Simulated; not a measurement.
**Magnetic state of Rb2CoF4 from several starts**

Does Rb2CoF4 prefer parallel or opposed moments?

Program: an electronic-structure code. Level of theory: LDA with U = 3.5 eV on Co d; plane-wave spin-polarised DFT, collinear, default PAW files, self-consistent single point. Results are calculated unless marked as measured.

Report form: the programs' logs are mostly left out.

In doubt: couplings from runs with rigid moments are approximate, which bears on exchange couplings and what follows from them.

## Step 1: The starting structure

Symmetry: I4/mmm, No. 139, tetragonal system. Conventional cell: a = 4.204 Å, b = 4.204 Å, c = 13.878 Å, α = 90.00°, β = 90.00°, γ = 90.00°. Nearest to Rb lie 9 F at 2.89 to 2.97 Å. Nearest to Co lie 6 F at 2.04 to 2.10 Å. F has 2 Co at 2.10 Å and 4 Rb at 2.91 Å nearest. F has 1 Co at 2.04 Å and 5 Rb at 2.89 to 2.97 Å nearest. Farther neighbours and most contacts between anions are not listed.

## Step 2: Start 1: ferro +

The first start has every moment pointing the same way.

Contents of input.yaml:

```yaml
crystal:
  lattice:
    - [-2.101867, 2.101867, 6.938967]
    - [2.101867, -2.101867, 6.938967]
    - [2.101867, 2.101867, -6.938967]
  atoms:
    - { symbol: Rb, position: [0.645246, 0.645246, 0.0] }
    - { symbol: Rb, position: [0.354754, 0.354754, 0.0] }
    - { symbol: Co, position: [0.0, 0.0, 0.0], spin: 3.0 }
    - { symbol: F, position: [0.0, 0.5, 0.5] }
    - { symbol: F, position: [0.5, 0.0, 0.5] }
    - { symbol: F, position: [0.85329, 0.85329, 0.0] }
    - { symbol: F, position: [0.14671, 0.14671, 0.0] }
magnetization:
  spin_polarized: true
kpoints:
  mp_grid: { grid: [10, 10, 10] }
hamiltonian:
  xc: lda
  hubbard:
    sites: [{ species: Co, l: d, u_eff: 3.5 }]
    projectors: ortho-atomic
scf:
  occupations: { method: fermi_dirac, width: 0.1 }
checkpoint:
  write: ground.run
  compress: false
  write_wavefunctions: false
  write_every: 100000
```

Run with:

```
$ dft run input.yaml --threads 4 --pin off --max-ram 8192MiB --backend cpu --events-out ev --progress --plain --runs-dir out
```

Run time: 9.1 min. Hardware: 4 threads of Arm Neoverse V1, shared host; peak memory 6.5 GiB.

Site moment by atom:

| atom | site moment (μB) |
| --- | --- |
| Rb1 | 0.00 |
| Rb2 | 0.00 |
| Co3 | 2.59 |
| F4 | 0.06 |
| F5 | 0.06 |
| F6 | 0.04 |
| F7 | 0.04 |

The run ends ferromagnetic, with moments up to 2.59 μB.

## Step 3: Order 2, typed as antiferro q=(0,0,1/2) +−

Wavevectors q are in fractions of the reciprocal vectors of the first cell as typed.

Opposed moments come next; the k mesh has the same density, so that energies compare.

The shells start from the occupation matrices of the lowest run so far, in the hope that the orders share one orbital state.

This order needs a doubled cell of 14 atoms.

Contents of input.yaml:

```yaml
crystal:
  lattice:
    - [-2.101867, 2.101867, 6.938967]
    - [2.101867, -2.101867, 6.938967]
    - [4.203734, 4.203734, -13.877934]
  atoms:
    - { symbol: Rb, position: [0.645246, 0.645246, 0.0] }
    - { symbol: Rb, position: [0.645246, 0.645246, 0.5] }
    - { symbol: Rb, position: [0.354754, 0.354754, 0.0] }
    - { symbol: Rb, position: [0.354754, 0.354754, 0.5] }
    - { symbol: Co, position: [0.0, 0.0, 0.0], spin: 3.0 }
    - { symbol: Co, position: [0.0, 0.0, 0.5], spin: -3.0 }
    - { symbol: F, position: [0.0, 0.5, 0.25] }
    - { symbol: F, position: [0.0, 0.5, 0.75] }
    - { symbol: F, position: [0.5, 0.0, 0.25] }
    - { symbol: F, position: [0.5, 0.0, 0.75] }
    - { symbol: F, position: [0.85329, 0.85329, 0.0] }
    - { symbol: F, position: [0.85329, 0.85329, 0.5] }
    - { symbol: F, position: [0.14671, 0.14671, 0.0] }
    - { symbol: F, position: [0.14671, 0.14671, 0.5] }
magnetization:
  spin_polarized: true
kpoints:
  mp_grid: { grid: [10, 10, 5] }
hamiltonian:
  xc: lda
  hubbard:
    occupation_matrices:
      a2_more:
        matrix:
          - [0.9969, 0.0, 0.0, 0.0, 0.0]
          - [0.0, 0.998, 0.0, 0.0, 0.0]
          - [0.0, 0.0, 0.998, 0.0, 0.0]
          - [0.0, 0.0, 0.0, 0.9974, 0.0]
          - [0.0, 0.0, 0.0, 0.0, 0.998]
      a2_less:
        matrix:
          - [0.166, 0.0458, -0.0458, 0.0, 0.1682]
          - [0.0458, 0.5726, 0.4044, 0.092, 0.2197]
          - [-0.0458, 0.4044, 0.5726, 0.092, -0.2197]
          - [0.0, 0.092, 0.092, 0.1137, 0.0]
          - [0.1682, 0.2197, -0.2197, 0.0, 0.8349]
    sites:
      - { site: 4, l: d, u_eff: 3.5, starting_ns: [{ spin: up, occupation_matrix: a2_more }, { spin: down, occupation_matrix: a2_less }] }
      - { site: 5, l: d, u_eff: 3.5, starting_ns: [{ spin: up, occupation_matrix: a2_less }, { spin: down, occupation_matrix: a2_more }] }
    projectors: ortho-atomic
scf:
  occupations: { method: fermi_dirac, width: 0.1 }
  lower_state_search: "off"
checkpoint:
  write: ground.run
  compress: false
  write_wavefunctions: false
  write_every: 100000
```

Wall time 1.9 min (4 threads); peak memory 3.9 GiB; 7.6 min of CPU time.

Site moment by atom:

| atom | site moment (μB) |
| --- | --- |
| Rb1 | 0.00 |
| Rb2 | 0.00 |
| Rb3 | 0.00 |
| Rb4 | 0.00 |
| Co5 | 2.57 |
| Co6 | -2.57 |
| F7 | 0.00 |
| F8 | 0.00 |
| F9 | 0.00 |
| F10 | 0.00 |
| F11 | 0.04 |
| F12 | -0.04 |
| F13 | 0.04 |
| F14 | -0.04 |

The run ends antiferromagnetic, with moments up to 2.57 μB, 6.39 meV an atom below the first run in free energy.

## Step 4: Start 3: antiferro q=(0,1/2,0) +−

A self-consistent run from these starting moments shows which magnetic state they lead to.

The shells start from the occupation matrices of the lowest run so far, in the hope that the orders share one orbital state.

The cell is doubled to 14 atoms to hold this order.

This run holds the same structure in another cell (b 7.549 → 15.098 Å, c 15.098 → 7.549 Å).

Contents of input.yaml:

```yaml
crystal:
  lattice:
    - [-2.101867, 2.101867, 6.938967]
    - [4.203734, -4.203734, 13.877934]
    - [2.101867, 2.101867, -6.938967]
  atoms:
    - { symbol: Rb, position: [0.645246, 0.322623, 0.0] }
    - { symbol: Rb, position: [0.645246, 0.822623, 0.0] }
    - { symbol: Rb, position: [0.354754, 0.177377, 0.0] }
    - { symbol: Rb, position: [0.354754, 0.677377, 0.0] }
    - { symbol: Co, position: [0.0, 0.0, 0.0], spin: 3.0 }
    - { symbol: Co, position: [0.0, 0.5, 0.0], spin: -3.0 }
    - { symbol: F, position: [0.0, 0.25, 0.5] }
    - { symbol: F, position: [0.0, 0.75, 0.5] }
    - { symbol: F, position: [0.5, 0.0, 0.5] }
    - { symbol: F, position: [0.5, 0.5, 0.5] }
    - { symbol: F, position: [0.85329, 0.426645, 0.0] }
    - { symbol: F, position: [0.85329, 0.926645, 0.0] }
    - { symbol: F, position: [0.14671, 0.073355, 0.0] }
    - { symbol: F, position: [0.14671, 0.573355, 0.0] }
magnetization:
  spin_polarized: true
kpoints:
  mp_grid: { grid: [10, 5, 10] }
hamiltonian:
  xc: lda
  hubbard:
    occupation_matrices:
      a2_more:
        matrix:
          - [0.9954, 0.0, 0.0, 0.0, 0.0]
          - [0.0, 0.998, 0.0, 0.0, 0.0]
          - [0.0, 0.0, 0.998, 0.0, 0.0]
          - [0.0, 0.0, 0.0, 0.9945, 0.0]
          - [0.0, 0.0, 0.0, 0.0, 0.998]
      a2_less:
        matrix:
          - [0.1725, 0.0422, -0.0422, 0.0, 0.1733]
          - [0.0422, 0.5633, 0.4191, 0.0784, 0.2003]
          - [-0.0422, 0.4191, 0.5633, 0.0784, -0.2003]
          - [0.0, 0.0784, 0.0784, 0.1226, 0.0]
          - [0.1733, 0.2003, -0.2003, 0.0, 0.8567]
    sites:
      - { site: 4, l: d, u_eff: 3.5, starting_ns: [{ spin: up, occupation_matrix: a2_more }, { spin: down, occupation_matrix: a2_less }] }
      - { site: 5, l: d, u_eff: 3.5, starting_ns: [{ spin: up, occupation_matrix: a2_less }, { spin: down, occupation_matrix: a2_more }] }
    projectors: ortho-atomic
scf:
  occupations: { method: fermi_dirac, width: 0.1 }
  lower_state_search: "off"
checkpoint:
  write: ground.run
  compress: false
  write_wavefunctions: false
  write_every: 100000
```

Elapsed: 3.9 min, on 4 threads; peak memory 6 GiB; 16 min of CPU time.

Site moment by atom:

| atom | site moment (μB) |
| --- | --- |
| Rb1 | 0.00 |
| Rb2 | 0.00 |
| Rb3 | 0.00 |
| Rb4 | 0.00 |
| Co5 | 2.58 |
| Co6 | -2.58 |
| F7 | 0.00 |
| F8 | 0.00 |
| F9 | 0.06 |
| F10 | -0.06 |
| F11 | -0.04 |
| F12 | 0.04 |
| F13 | 0.04 |
| F14 | -0.04 |

The run ends antiferromagnetic, with moments up to 2.58 μB, 3.28 meV an atom below the first run in free energy.

## Step 5: Run 4 (ferro +)

The same order again, its shells started from the orbital state of the lowest run.

Contents of input.yaml:

```yaml
crystal:
  lattice:
    - [-2.101867, 2.101867, 6.938967]
    - [2.101867, -2.101867, 6.938967]
    - [2.101867, 2.101867, -6.938967]
  atoms:
    - { symbol: Rb, position: [0.645246, 0.645246, 0.0] }
    - { symbol: Rb, position: [0.354754, 0.354754, 0.0] }
    - { symbol: Co, position: [0.0, 0.0, 0.0], spin: 3.0 }
    - { symbol: F, position: [0.0, 0.5, 0.5] }
    - { symbol: F, position: [0.5, 0.0, 0.5] }
    - { symbol: F, position: [0.85329, 0.85329, 0.0] }
    - { symbol: F, position: [0.14671, 0.14671, 0.0] }
magnetization:
  spin_polarized: true
kpoints:
  mp_grid: { grid: [10, 10, 10] }
hamiltonian:
  xc: lda
  hubbard:
    occupation_matrices:
      a2_more:
        matrix:
          - [0.9954, 0.0, 0.0, 0.0, 0.0]
          - [0.0, 0.998, 0.0, 0.0, 0.0]
          - [0.0, 0.0, 0.998, 0.0, 0.0]
          - [0.0, 0.0, 0.0, 0.9945, 0.0]
          - [0.0, 0.0, 0.0, 0.0, 0.998]
      a2_less:
        matrix:
          - [0.1725, 0.0422, -0.0422, 0.0, 0.1733]
          - [0.0422, 0.5633, 0.4191, 0.0784, 0.2003]
          - [-0.0422, 0.4191, 0.5633, 0.0784, -0.2003]
          - [0.0, 0.0784, 0.0784, 0.1226, 0.0]
          - [0.1733, 0.2003, -0.2003, 0.0, 0.8567]
    sites:
      - { site: 2, l: d, u_eff: 3.5, starting_ns: [{ spin: up, occupation_matrix: a2_more }, { spin: down, occupation_matrix: a2_less }] }
    projectors: ortho-atomic
scf:
  occupations: { method: fermi_dirac, width: 0.1 }
  lower_state_search: "off"
checkpoint:
  write: ground.run
  compress: false
  write_wavefunctions: false
  write_every: 100000
```

Wall time 99 s (4 threads); peak memory 2.1 GiB.

The run ends ferromagnetic, with moments up to 2.59 μB.

It ends on the same state as the earlier run of this order.

## Step 6: Energies of the orders

Lowest of the starts tried; no proof of the ground state. Ranking, by row:

| typed order | final state | order kept | energy over the lowest (meV an atom) | energy (meV a magnetic atom) | largest moment (μB) | net moment (μB a cell) | atoms |
| --- | --- | --- | --- | --- | --- | --- | --- |
| antiferro q=(0,0,1/2) +- | antiferromagnetic | yes | 0 | 0 | 2.567 | 0 | 14 |
| antiferro q=(0,1/2,0) +- | antiferromagnetic | yes | 3.11 | 21.77 | 2.58 | 0 | 14 |
| ferro + | ferromagnetic | yes | 6.392 | 44.74 | 2.593 | 3 | 7 |

## Step 7: Against a Heisenberg model

Couplings from a run on the lowest state (rigid moments), the nearest shells, then any above a tenth of the largest J:

| pair | distance (Å) | mean J (meV) | range within the shell (meV) |
| --- | --- | --- | --- |
| Co–Co | 4.20 | -5.89 | 0 |
| Co–Co | 5.94 | -0.0484 | 0.0089 |
| Co–Co | 7.55 | -1.8e-4 | 0 |
| Co–Co | 8.41 | 0.0526 | 0 |
| Co–Co | 9.40 | 3.8e-4 | 0 |
| Co–Co | 9.61 | -6.5e-5 | 0 |

With E = −Σ J e·e over ordered pairs, summed pair by pair out to 11.30 Å, the orders cost (meV a magnetic atom):

| typed order | self-consistent | from the couplings |
| --- | --- | --- |
| antiferro q=(0,0,1/2) +- | 0.0 | 0.0 |
| antiferro q=(0,1/2,0) +- | 21.8 | 23.2 |
| ferro + | 44.7 | 47.2 |

## Step 8: What came out

| Quantity | Value |
| --- | --- |
| lowest state found | antiferromagnetic (typed antiferro q=(0,0,1/2) +−) |
| largest site moment in that state | 2.57 μB |
| net moment a cell in that state | 0 μB |
| next state | antiferromagnetic, 21.8 meV a magnetic atom higher |

**Reading.** Of the runs that finished, the antiferromagnetic state from the start «antiferro q=(0,0,1/2) +−» lies lowest, with moments up to 2.57 μB, 22 meV a magnetic atom below the next, another antiferromagnetic state. The moments on Co change by no more than 2 % between the orders, so they keep their size. The couplings rank the orders as the self-consistent runs do; the largest miss is 2.41 meV, on an order at 44.7 meV.

**Limits.** Only 3 distinct collinear end states were compared; further patterns, canted and longer-period orders are not in the ranking. The cell is a computed entry of a database, at its computed volume; whether it is the phase that this substance takes at low temperature was not checked, so the results belong to this structure alone. The program's own search for lower states was off in the run that this rests on.

[Logs and program files are shortened in this print: banners, set-up blocks, solver, clock and traceback lines can be left out without a mark of their own.]

[Logs are printed without paths, hosts, clocks, repeated set-up lines and the standing remarks that a program may print on its own settings, such as how far it seeks lower states.]

[Hosts, paths, dates, database ids (printed as entryN), source tags and the programs' standing remarks are cut or masked in the printed files.]

[Where a cell is said to come from a database of computed structures, the database is the Materials Project.]
